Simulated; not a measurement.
## G0W0 on several functionals: MgF2 (Sellaite)

How much of the starting functional survives in the G0W0 gap of MgF2 (Sellaite)?

Program: an electronic-structure code. Level of theory: G0W0 on several functionals, plane waves, PAW. Results are calculated unless marked as measured.

In doubt: masses and optical values from hybrid runs of this build are listed as unsure (step 4), which bears on the screening that GW takes from such a start.

### 1. The structure

Symmetry: P4_2/mnm, No. 136, tetragonal system. The conventional cell has a = 4.625 Å, b = 4.625 Å, c = 3.052 Å, α = 90.00°, β = 90.00°, γ = 90.00°. Mg has 6 F at 1.98 to 2.00 Å nearest. Nearest to F lie 3 Mg at 1.98 to 2.00 Å. Farther neighbours and most contacts between anions are not listed.

Structure file:

```cif
data_structure
_symmetry_space_group_name_H-M 'P4_2/mnm'
_symmetry_Int_Tables_number 136
_cell_length_a 4.6250
_cell_length_b 4.6250
_cell_length_c 3.0520
_cell_angle_alpha 90.000
_cell_angle_beta 90.000
_cell_angle_gamma 90.000
_cell_volume 65.28
loop_
_atom_site_label
_atom_site_type_symbol
_atom_site_symmetry_multiplicity
_atom_site_Wyckoff_symbol
_atom_site_fract_x
_atom_site_fract_y
_atom_site_fract_z
_atom_site_occupancy
Mg1 Mg 2 a 0.00000 0.00000 0.00000 1
F1 F 4 f 0.30300 0.30300 0.00000 1
```

The cell and positions come from the Crystallography Open Database and are kept as given unless a step says otherwise. The default PAW set here is soft_2. Its files were made with PBE.

### 2. G0W0 on LDA

G0W0 replaces the xc potential by the self-energy, built once from these orbitals. Only a window of levels is corrected, while the sums run over the empty bands that the input names.

This step: G0W0 on LDA, plane waves, PAW.

Contents of input.yaml:

```yaml
crystal:
  lattice:
    - [4.625, 0.0, 0.0]
    - [0.0, 4.625, 0.0]
    - [0.0, 0.0, 3.052]
  atoms:
    - { symbol: Mg, position: [0.0, 0.0, 0.0] }
    - { symbol: Mg, position: [0.5, 0.5, 0.5] }
    - { symbol: F, position: [0.303, 0.303, 0.0] }
    - { symbol: F, position: [0.197, 0.803, 0.5] }
    - { symbol: F, position: [0.697, 0.697, 0.0] }
    - { symbol: F, position: [0.803, 0.197, 0.5] }
kpoints:
  mp_grid: { grid: [4, 4, 6] }
hamiltonian:
  xc: lda
scf:
  occupations: { method: fixed }
gw:
  n_empty_bands: 194
  ecut_chi: 120
  qp_bands: [v2, c2]
  qp_kpoints: band_edges
  screening: { model: contour_deformation }
```

Started as:

```console
$ dft run input.yaml --threads 3 --pin off --max-ram 92160MiB --backend cuda --events-out ev --progress --plain --runs-dir out --devices 1 --max-vram 13GiB
```

Numbers of over 12 decimals in the logs are rounded to 6 here.

The log of the run:

```text
GPUs: using 1 of 1 available (devices: 1).
Engine: dft, x86_64-unknown-linux-gnu
Pseudopotentials: kind: paw
Pseudopotential: Mg, paw, valence charge 10, recommended cutoff 420 eV (normal), Mg.paw
Pseudopotential: F, paw, valence charge 7, recommended cutoff 420 eV (normal), F.paw
Functional definition: SPW92
  exchange = slater_x
  correlation = pw_c
device memory: the entry about to start is reckoned to put 0.8 GiB on a device that reports 51.6 GiB free (of which the cap on the GPU budget leaves the run 13.0 GiB)
GPU FFT provider: cuFFT
GPU libraries: cuBLAS 13.8.2, cuFFT 12.4.0, cuSOLVER 12.3.4
Crystal: 6 atoms, lattice volume = 65.284 Å³
Basis set: ecut = 420 eV, 1259 PW (Γ)
Bands: 30, of which v1, the nominal top of the filled ones, is band 24 counted from 1 (23 counted from 0)
Symmetry: 16 space group operations
Space group: P42/mnm (ITA 136), of the structure as read, at distance tolerance 4.0e-5 Å
k-points: 24 of 96
Non-local potential: Mg, projectors of the file, l = 0: 3, l = 1: 2, l = 2: 1
Non-local potential: F, projectors of the file, l = 0: 2, l = 1: 2, l = 2: 1
PAW form: soft (Blöchl's): semilocal exchange-correlation on the pseudo side does not see the compensation charge
PAW frozen core: Mg, regenerated for the run's functional, and the local potential with it (the file was generated under x = pbe(κ = 0.804, μ = 0.219515), c = pbe(β = 0.066725))
PAW frozen core: F, regenerated for the run's functional, and the local potential with it (the file was generated under x = pbe(κ = 0.804, μ = 0.219515), c = pbe(β = 0.066725))
PAW one-centre angular grid: Mg, 110 points (default); XC on 64 Gauss nodes
PAW one-centre angular grid: F, 110 points (default); XC on 64 Gauss nodes
Initial density: superposition of atomic densities (neutral atoms: chi_scale 0, normalization atom), corrected by the library's trained network
Initial wavefunctions: pseudopotential atomic-orbital guess
GPU buffer pool allocated for 24576 grid points (all kernels)
GPU transforms: local potential and band sums: pruned to the plane-wave sphere, on 32×32×24
Functional: x = slater, c = lda
SCF iter   1: F=—  HF=-6988.716214 eV  |F-HF|=—  |Δ(HF+E_count)|=         —  Δρ=2.15e-2  dr2=2.05e-1  ethr=1.77e-3  ⟨swp⟩=4.0  Hψ=2965  notcnv=0  defer=83
preconditioner: auto → Resta (q_TF=auto, 2.592 Å⁻¹)  ε∞=2.9  [insulator: Δε(μ)=6.533 eV  Ē_g=19.071 eV  n_scr=18 (ndim 8)  ℏωp=26.0 eV  f_vac=0.092  ε∞_Penn≈2.9]
SCF iter   2: F=—  HF=-6988.647612 eV  |F-HF|=—  |Δ(HF+E_count)|=   6.86e-2  Δρ=5.01e-3  dr2=4.63e-3  ethr=4.27e-4  ⟨swp⟩=2.1  Hψ=1265  notcnv=0  defer=84
SCF iter   3: F=—  HF=-6988.645510 eV  |F-HF|=—  |Δ(HF+E_count)|=   2.10e-3  Δρ=2.04e-3  dr2=1.46e-3  ethr=9.65e-6  ⟨swp⟩=2.0  Hψ=1252  notcnv=0  defer=94
SCF iter   4: F=—  HF=-6988.645026 eV  |F-HF|=—  |Δ(HF+E_count)|=   4.84e-4  Δρ=3.89e-4  dr2=5.08e-5  ethr=3.05e-6  ⟨swp⟩=2.0  Hψ=1221  notcnv=0  defer=75
SCF iter   5: F=—  HF=-6988.645020 eV  |F-HF|=—  |Δ(HF+E_count)|=   5.96e-6  Δρ=5.20e-5  dr2=7.65e-7  ethr=1.06e-7  ⟨swp⟩=1.8  Hψ=985  notcnv=0  defer=48
SCF iter   6: F=-6988.645021 eV  HF=-6988.645021 eV  |F-HF|=2.00e-11  |Δ(HF+E_count)|=   4.06e-7  Δρ=3.14e-6  dr2=5.53e-9  ethr=2.08e-10  ⟨swp⟩=8.1  Hψ=2775  notcnv=0
SCF 1 converged in 6 iterations: F = -6988.645021 eV  dr2 = 5.53e-9
  greatest PAW one-centre occupation: 1.000 electrons in one spin orbital (limit 2), on the Mg atom at site 1 (counted from 0), in its partial waves of l = 1
device memory: the entry about to start is reckoned to put 0.9 GiB (of the 0.9 GiB reckoned in all, the device holds 0.1 GiB already) on a device that reports 51.5 GiB free (of which the cap on the GPU budget leaves the run 12.9 GiB)
NSCF: frozen V_eff on 24 k-points, pencils in batches of 32, up to order 120
the band table was solved once the SCF had ended and its energy, with any forces and stress, was formed, with the checks that follow a solve (2855 applications of the Hamiltonian). They found nothing against the state; the energy, forces and stress were not computed again (output.eigenvalues in the input reference)
device memory: the entry about to start is reckoned to put 3.9 GiB on a device that reports 50.9 GiB free (of which the cap on the GPU budget leaves the run 13.0 GiB)
NSCF: frozen V_eff on 24 k-points
G₀W₀ screening: q 1/24
[... further progress lines ...]
SCF converged after 6 iterations
Free energy (F): -6988.645021 eV
Harris-Foulkes:  -6988.645021 eV  (|F-HF|=2.00e-11)
Internal energy: -6988.645021 eV  (E = F + TS)
E sigma→0 (E₀):  -6988.645021 eV
Fermi energy:    2.029457 eV
--- Per-component energies (eV) ---
  E_band       = -830.257856
  E_kinetic    = 980.116074
  E_local      = -5301.211772  (includes V_loc(G=0)·N_el)
  E_nonlocal   = 494.669605
  E_hartree    = 1902.002621
  E_xc         = -372.133749
  E_vxc        = -482.148484  (∫ρ·V_xc dr)
  E_paw        = -1293.285110  (= ΣΔE_a)
  E_vpaw       = -325.694539  (= ΣTr[D̂ρ^β])
  E_aug_tail   = 0.008168  (compensation charges beyond the density's cutoff)
  E_ewald      = -3399.564823
  E_core_change = 0.753966  (= ΣΔE_core)
  E_smearing   = -0.000000  (= −TS)
  E_closure    = 0.000000  (closes the sum)
  Σ components = -6988.645021   (vs F -6988.645021, Δ=0.00e0)
--- Band table (eV; the first three rows and the last of 24) ---
  k-point 0: bands = [... 20 lower, 1.2915, 1.7018, 1.7018, 2.0295, 8.8178, 13.8895, 13.8895, 15.3187, ... 2 higher]
  k-point 1: bands = [... 20 lower, 0.7870, 1.6079, 1.6079, 1.8902, 9.6212, 14.4934, 14.4934, 15.6261, ... 2 higher]
  k-point 2: bands = [... 20 lower, 0.3927, 1.3584, 1.3584, 1.4750, 11.4407, 15.2472, 15.7906, 15.7906, ... 2 higher]
  k-point 23: bands = [... 20 lower, 1.4091, 1.4091, 1.5384, 1.5384, 14.9473, 14.9473, 14.9677, 14.9677, ... 2 higher]
--- G₀W₀: contour deformation, 6 samples at zero and on the imaginary axis and 3 off it, 96 q-points, 194 empty bands' worth ---
  eigenvalues of the whole cell's RPA ε∞ on this k-mesh (on a slab, of 1 + 4πα/V) = 1.9875, 1.9875, 2.0230; static W/v taken at q = 0 is 0.500145
  bands read: the sum over 218 bands ends inside a degenerate multiplet in 2 slots, whose members it reads at an even weight; the widest, k=0: bands 218 to 219 (counted from 1) at 1/2 each
  gw.qp_kpoints: band_edges: 12 of 24 stored k-points solved, in 1 pass; an edge of the gap read off the rows below is read off those points alone
    valence top: of the k-points left out ik 17 came nearest to being solved in a further pass, in band 23 (counted from 1, as in the quasiparticle table): it holds the edge there only if its correction is more favourable than any solved in that band by at least 0.476 eV; those differ by 0.143 eV
    conduction bottom: of the k-points left out ik 2 came nearest to being solved in a further pass, in band 25 (counted from 1, as in the quasiparticle table): it holds the edge there only if its correction is more favourable than any solved in that band by at least 2.623 eV; those differ by 0.505 eV
    ik  band        ε_KS         Σx   Σc(E_QP)       V_xc       Z   E_QP_lin       E_QP  E_QP is
     0    23      1.7018   -32.1838     5.3479   -24.4306  0.8148    -0.7518    -0.7035  root
     0    24      2.0295   -32.3901     5.4825   -24.4748  0.8129    -0.4538    -0.4033  root
     0    25      8.8178    -7.7186    -3.2511   -12.9448  0.8903    10.8092    10.7929  root
     0    26     13.8895    -5.8374    -3.6509   -11.7320  0.8847    16.1611    16.1332  root
     1    23      1.6079   -32.0412     5.3611   -24.2533  0.8143    -0.8688    -0.8189  root
     1    24      1.8902   -32.1513     5.4769   -24.2181  0.8127    -0.6183    -0.5661  root
     1    25      9.6212    -8.5920    -3.1773   -13.8336  0.8853    11.7040    11.6855  root
     1    26     14.4934    -6.3202    -3.6643   -12.3126  0.8803    16.8536    16.8216  root
     3    23      1.1548   -31.2103     5.4613   -23.2003  0.8110    -1.4544    -1.3940  root
     3    24      1.1548   -31.2103     5.4613   -23.2003  0.8110    -1.4544    -1.3940  root
     3    25     13.5235    -9.1109    -3.4515   -15.0431  0.8709    16.0407    16.0041  root
     3    26     13.5235    -9.1109    -3.4515   -15.0431  0.8709    16.0407    16.0041  root
     4    23      1.6582   -32.0804     5.3668   -24.2903  0.8143    -0.8146    -0.7650  root
     4    24      1.8784   -32.1234     5.4632   -24.2088  0.8128    -0.6249    -0.5730  root
     4    25      9.5656    -8.5456    -3.1739   -13.7751  0.8856    11.6395    11.6211  root
     4    26     12.9428    -7.8499    -3.4710   -13.6521  0.8787    15.3039    15.2741  root
     5    23      1.5682   -31.9299     5.3819   -24.1026  0.8138    -0.9286    -0.8772  root
     5    24      1.8063   -32.0578     5.4669   -24.1279  0.8127    -0.7094    -0.6566  root
     5    25     10.2542    -8.9628    -3.1764   -14.2783  0.8823    12.4141    12.3933  root
     5    26     13.4873    -8.2475    -3.4894   -14.1424  0.8751    15.9264    15.8928  root
     6    23      1.3719   -31.7224     5.3655   -23.8881  0.8137    -1.1499    -1.0969  root
     6    24      1.5306   -31.6220     5.4556   -23.6592  0.8123    -1.0327    -0.9766  root
     6    25     11.8775    -9.2175    -3.2937   -14.8313  0.8765    14.2254    14.1975  root
     6    26     14.6892    -8.3345    -3.5698   -14.4042  0.8701    17.2297    17.1890  root
[...]
14    23      1.3686   -31.6290     5.3711   -23.7776  0.8134    -1.1657    -1.1117  root
    14    24      1.5717   -31.7752     5.4522   -23.8304  0.8125    -0.9759    -0.9209  root
    14    25     12.2643    -8.9959    -3.3502   -14.6925  0.8762    14.6400    14.6107  root
    14    26     14.8618    -7.6533    -3.4774   -13.5278  0.8716    17.2962    17.2589  root
    23    23      1.5384   -31.8671     5.3919   -24.0063  0.8135    -0.9833    -0.9305  root
    23    24      1.5384   -31.8671     5.3919   -24.0063  0.8135    -0.9833    -0.9305  root
    23    25     14.9473    -4.6061    -3.5469   -10.2210  0.8876    17.0394    17.0152  root
    23    26     14.9473    -4.6061    -3.5469   -10.2210  0.8876    17.0394    17.0152  root
```

The job ended after 35 s (1 × NVIDIA H100 80GB HBM3 (shared by 6 runs) with 3 threads of AMD EPYC 7R13 (Zen 3), shared host; peak memory 1.3 GiB; 50 s of CPU time).

The column dr2 measures how far the density is from self-consistency, as an energy; F and HF (Harris–Foulkes) agree once it is small.

This step gave:

```yaml
bands_summed: 218
rpa_eps_infinity_on_this_mesh_eigenvalues: 1.987, 1.987, 2.023
plane_waves_in_the_screening_matrix: 189
q_points_in_the_mesh: 96
g0w0_gap_on_the_mesh: 11.20 eV
k_of_the_valence_top: 0, 0, 0
k_of_the_conduction_bottom: 0, 0, 0
starting_gap_on_the_mesh: 6.788 eV
z_at_the_valence_top: 0.8129
z_at_the_conduction_bottom: 0.8903
least_direct_g0w0_gap_on_the_computed_points: 11.20 eV
```

The gap on the mesh goes from 6.79 eV to 11.20 eV, a correction of +4.41 eV. Between the two edge states, bare exchange in place of the xc potential would open the gap by 13.14 eV, and correlation takes back 8.73 eV.

### 3. G0W0 on PBE

One-shot GW remembers its start. Another functional's orbitals and levels show by how much.

This step: G0W0 on PBE, plane waves, PAW.

input.yaml: that of step 2 with these lines changed.

```diff
@@ -15,3 +15,3 @@
 hamiltonian:
-  xc: lda
+  xc: pbe
 scf:
```

The log of the run:

```text
GPUs: using 1 of 1 available (devices: 1).
[...]
GPU FFT provider: cuFFT
GPU libraries: cuBLAS 13.8.2, cuFFT 12.4.0, cuSOLVER 12.3.4
Crystal: 6 atoms, lattice volume = 65.284 Å³
Basis set: ecut = 420 eV, 1259 PW (Γ)
Bands: 30, of which v1, the nominal top of the filled ones, is band 24 counted from 1 (23 counted from 0)
[... 1 set-up line as in the run before ...]
[...]
k-points: 24 of 96
[...]
GPU buffer pool allocated for 24576 grid points (all kernels)
[...]
SCF iter   1: F=—  HF=-7091.069828 eV  |F-HF|=—  |Δ(HF+E_count)|=         —  Δρ=6.77e-4  dr2=1.87e-4  ethr=1.77e-3  ⟨swp⟩=4.0  Hψ=2965  notcnv=0  defer=83
[...]
SCF iter   6: F=-7091.070335 eV  HF=-7091.070335 eV  |F-HF|=1.42e-9  |Δ(HF+E_count)|=   1.90e-7  Δρ=2.62e-6  dr2=2.54e-9  ethr=1.03e-10  ⟨swp⟩=6.0  Hψ=2846  notcnv=0
SCF 1 converged in 6 iterations: F = -7091.070335 eV  dr2 = 2.54e-9
[...]
NSCF: frozen V_eff on 24 k-points, pencils in batches of 32, up to order 120
[...]
NSCF: frozen V_eff on 24 k-points
G₀W₀ screening: q 1/24
[... further progress lines ...]
SCF converged after 6 iterations
Free energy (F): -7091.070335 eV
[...]
Internal energy: -7091.070335 eV  (E = F + TS)
E sigma→0 (E₀):  -7091.070335 eV
Fermi energy:    2.439549 eV
[...]
--- Band table (eV; the first three rows and the last of 24) ---
  k-point 0: bands = [... 20 lower, 1.7170, 2.1202, 2.1202, 2.4395, 9.5742, 14.7310, 14.7310, 16.2111, ... 2 higher]
  k-point 1: bands = [... 20 lower, 1.2334, 2.0289, 2.0289, 2.3048, 10.3702, 15.3341, 15.3341, 16.5084, ... 2 higher]
  k-point 2: bands = [... 20 lower, 0.8512, 1.7869, 1.7869, 1.9039, 12.1960, 16.0854, 16.6421, 16.6421, ... 2 higher]
  k-point 23: bands = [... 20 lower, 1.8323, 1.8323, 1.9617, 1.9617, 15.7851, 15.7851, 15.7922, 15.7922, ... 2 higher]
[...]
0    23      2.1202   -32.2763     5.2990   -24.3674  0.8204    -0.5441    -0.4897  root
     0    24      2.4395   -32.4744     5.4245   -24.4210  0.8186    -0.2457    -0.1893  root
     0    25      9.5742    -7.4917    -3.1387   -12.1034  0.8946    11.0555    11.0472  root
     0    26     14.7310    -5.7051    -3.4860   -10.8392  0.8891    16.3927    16.3792  root
     1    23      2.0289   -32.1382     5.3124   -24.1901  0.8199    -0.6632    -0.6068  root
     1    24      2.3048   -32.2454     5.4207   -24.1658  0.8184    -0.4126    -0.3540  root
     1    25     10.3702    -8.3238    -3.0695   -12.9784  0.8899    11.9652    11.9553  root
     1    26     15.3341    -6.1629    -3.4952   -11.4038  0.8850    17.0958    17.0798  root
[...]
23    23      1.9617   -31.9679     5.3424   -23.9432  0.8192    -0.7803    -0.7205  root
    23    24      1.9617   -31.9679     5.3424   -23.9432  0.8192    -0.7803    -0.7205  root
    23    25     15.7851    -7.2288    -3.7781   -13.0602  0.8860    17.8604    17.8384  root
    23    26     15.7851    -7.2288    -3.7781   -13.0602  0.8860    17.8604    17.8384  root
```

Wall time 16 s (1 × NVIDIA H100 80GB HBM3 (shared by 6 runs) with 3 threads); peak memory 1.3 GiB.

Numbers from this step:

* bands summed: 218
* RPA ε∞ on this mesh (eigenvalues): 1.932, 1.932, 1.964
* plane waves in the screening matrix: 189
* q-points in the mesh: 96
* G0W0 gap on the mesh: 11.24 eV
* k of the valence top: 0, 0, 0
* k of the conduction bottom: 0, 0, 0
* starting gap on the mesh: 7.135 eV
* Z at the valence top: 0.8186
* Z at the conduction bottom: 0.8946
* least direct G0W0 gap on the computed points: 11.24 eV

Against the run with 4×4×6 mesh, 194 empty bands, screening to 120 eV on LDA, the gap moves by +0.04 eV, while the start moved by +0.35 eV.

### 4. G0W0 on HSE06

This step: G0W0 on HSE06, plane waves, PAW.

input.yaml: that of step 3 with these lines changed.

```diff
@@ -15,3 +15,3 @@
 hamiltonian:
-  xc: pbe
+  xc: hse06
 scf:
```

The log of the run:

```text
GPUs: using 1 of 1 available (devices: 1).
[...]
davidson cushion auto → on  (no smearing: the cushion is to keep the highest requested band from converging to the state above it; pin scf.eigensolver.cushion to override)
[...]
GPU FFT provider: cuFFT
GPU libraries: cuBLAS 13.8.2, cuFFT 12.4.0, cuSOLVER 12.3.4
Crystal: 6 atoms, lattice volume = 65.284 Å³
Basis set: ecut = 420 eV, 1259 PW (Γ)
[...]
1    25     10.9088    -7.7202    -2.8528   -11.9599  0.9096    12.3011    12.2958  root
     1    26     15.9897    -5.8142    -3.1610   -10.4345  0.9060    17.4563    17.4491  root
[...]
23    23      0.1811   -31.9993     4.6077   -25.8349  0.8483    -1.3884    -1.3756  root
    23    24      0.1811   -31.9993     4.6077   -25.8349  0.8483    -1.3884    -1.3756  root
    23    25     16.3582    -4.2137    -3.0579    -8.4931  0.9120    17.5846    17.5797  root
    23    26     16.3582    -4.2137    -3.0579    -8.4931  0.9120    17.5846    17.5797  root
[key lines of the parts left out:]
Free energy (F): -7091.296149 eV
Fermi energy:    0.655838 eV
```

Run time: 49 s. Hardware: 1 × NVIDIA H100 80GB HBM3 (shared by 6 runs) with 3 threads; peak memory 1.7 GiB; 61 s of CPU time.

Numbers from this step:

- bands summed: 218
- RPA ε∞ on this mesh (eigenvalues): 1.764, 1.764, 1.791
- plane waves in the screening matrix: 189
- G0W0 gap on the mesh: 12.24 eV
- k of the valence top: 0, 0, 0
- k of the conduction bottom: 0, 0, 0
- starting gap on the mesh: 9.446 eV
- least direct G0W0 gap on the computed points: 12.24 eV

Against the run with 4×4×6 mesh, 194 empty bands, screening to 120 eV on PBE, the gap moves by +1.00 eV, while the start moved by +2.31 eV.

### 5. The starts together

All on the 4×4×6 mesh with 194 empty bands and screening to 120 eV. Times are wall times on 1 × NVIDIA H100 80GB HBM3 (shared by 6 runs) with 3 threads of AMD EPYC 7R13 (Zen 3), shared host. The host was busy with other work, so they are no guide to cost.

| start | starting gap (eV) | shift (eV) | G0W0 gap (eV) | RPA ε∞ (harmonic mean) | Z (valence, conduction) | time |
| --- | --- | --- | --- | --- | --- | --- |
| LDA | 6.79 | +4.41 | 11.20 | 2.00 | 0.81, 0.89 | 35 s |
| PBE | 7.13 | +4.10 | 11.24 | 1.94 | 0.82, 0.89 | 16 s |
| HSE06 | 9.45 | +2.79 | 12.24 | 1.77 | 0.85, 0.91 | 49 s |

The parts of the quasiparticle energy at the two band edges (eV; QP = start + Σx + Σc − Vxc):

| run | edge | start | Σx | Σc | Vxc | Z | QP |
| --- | --- | --- | --- | --- | --- | --- | --- |
| LDA | valence top | 2.03 | -32.39 | 5.48 | -24.47 | 0.81 | -0.40 |
| LDA | conduction bottom | 8.82 | -7.72 | -3.25 | -12.94 | 0.89 | 10.79 |
| PBE | valence top | 2.44 | -32.47 | 5.42 | -24.42 | 0.82 | -0.19 |
| PBE | conduction bottom | 9.57 | -7.49 | -3.14 | -12.10 | 0.89 | 11.05 |
| HSE06 | valence top | 0.66 | -32.48 | 4.69 | -26.29 | 0.85 | -0.84 |
| HSE06 | conduction bottom | 10.10 | -7.06 | -2.90 | -11.25 | 0.91 | 11.39 |

For a hybrid start, Vxc holds its share of exact exchange.

### 6. What came out

```json
{"G0W0@LDA": "11.20 eV (start 6.79 eV)", "G0W0@PBE": "11.24 eV (start 7.13 eV)", "G0W0@HSE06": "12.24 eV (start 9.45 eV)", "known limits": "not at the basis limit"}
```

**Reading.** The starting gaps span 2.66 eV and the G0W0 gaps 1.04 eV. Between LDA and HSE06, 1.04 eV of the 2.66 eV survives, 39 %. HSE06 screens less than LDA (ε∞ 1.77 against 2.00). Of the 1.04 eV by which its G0W0 gap is higher, the correlation part gives +1.14 eV, and exchange with the one-particle terms, which follow the orbitals, −0.10 eV. The smallest correction, +2.79 eV, is on HSE06, the start nearest to reproducing itself. Bands and cutoff are finite, so the gap is not at the basis limit. The miss can reach some tenths of an eV and take either sign; the mesh is an error of its own.

[Paths, hosts, dates, memory and timing lines, banners, echoed tables and standing remarks are left out of the program output.]

[Logs are printed without paths, hosts, clocks, repeated set-up lines and the standing remarks that a program may print on its own settings, such as how far it seeks lower states.]

[Runs of the session that timed out or met a known fault of the program may be left out.]

[Cells called generated may have been cut or substituted from an entry of the Crystallography Open Database or the Materials Project.]

[Hosts, paths, dates, database ids (printed as entryN), source tags and the programs' standing remarks are cut or masked in the printed files.]
